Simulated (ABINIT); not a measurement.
LaAlH6 (R-3m), treated twice.

```xyz
8
Lattice="3.2580 1.8810 2.0971 -3.2580 1.8810 2.0971 0.0000 -3.7620 2.0971" Properties=species:S:1:pos:R:3 pbc="T T T"
La    0.0000    0.0000    3.1457
Al    0.0000    0.0000    0.0000
H     2.1116    1.2191    3.1952
H    -2.1116    1.2191    3.1952
H     0.0000   -2.4383    3.1952
H    -2.1116   -1.2191    3.0962
H     2.1116   -1.2191    3.0962
H     0.0000    2.4383    3.0962
```

The cell and positions are those that the Materials Project relaxed with its own functionals (PBE, PBE+U or r2SCAN), kept fixed. Spin-orbit coupling is left out unless a run names it.

The first (ABINIT, G0W0 on PBEsol, norm-conserving files, 2×2×2 mesh, 41 bands, screening to 87.1 eV, Godby-Needs plasmon pole) moved the gap on the mesh from 2.30 eV to 3.31 eV.

**Question.** What gap does the second give (ABINIT, QSGW on PBEsol, norm-conserving files, 2×2×2 mesh, 41 bands, screening to 87.1 eV, Godby-Needs plasmon pole, carried to self-consistency)?

3.73 eV, that is +0.42 eV from the first. Updating levels and orbitals weakens the screening, and without vertex terms the gap overshoots.

The 2×2×2 mesh is coarse for this cell, which bears on the long-range parts of exchange and screening.

In the updated screening the q = 0 part is built from Kohn-Sham bands under a rigid shift, the other q from the quasiparticle levels.

Wall times in the study that this comes from, which may hold more runs than are used here (ABINIT, PBEsol, LaAlH6, 8 atoms, cutoff 50 Ha), all on 4 MPI ranks of Arm Neoverse V2, shared host:

| run | k-mesh | bands | screening cutoff | frequencies | runs | wall time |
| --- | --- | --- | --- | --- | --- | --- |
| SCF | 6×6×6 | – | – | – | 1 | 99 s |
| states at fixed density | 2×2×2 | 45 | – | – | 1 | 12 s |
| screening | 2×2×2 | 41 | 3.2 Ha | plasmon pole | 1 | 5.1 s |
| G0W0 self-energy | 2×2×2 | 41 | 3.2 Ha | plasmon pole | 1 | 3.9 s |
| QSGW self-energy, one cycle | 2×2×2 | 41 | 3.2 Ha | plasmon pole | 3 | 8.3 to 8.6 s each |
| screening, one cycle | 2×2×2 | 41 | 3.2 Ha | plasmon pole | 4 | 3.1 to 4.7 s each |

Each time is that of one step. Some steps read the files of earlier runs, which need not all be listed here.

[Paths, hosts, dates, memory and timing lines, banners, echoed tables and standing remarks are left out of the program output.]

[Logs are printed without paths, hosts, clocks, repeated set-up lines and the standing remarks that a program may print on its own settings, such as how far it seeks lower states.]

[Runs of the session that timed out or met a known fault of the program may be left out.]

[Hosts, paths, dates, database ids (printed as entryN), source tags and the programs' standing remarks are cut or masked in the printed files.]

[G0W0 gaps are taken among the corrected bands and points alone; a level outside them can change the order at an edge.]

[Where the unnamed code stands beside ABINIT at settings called matched, ABINIT's density can come from a denser mesh and the files from another edition; pairs whose starting gaps differed by over 0.03 eV were left out, so agreement reads better than it is.]
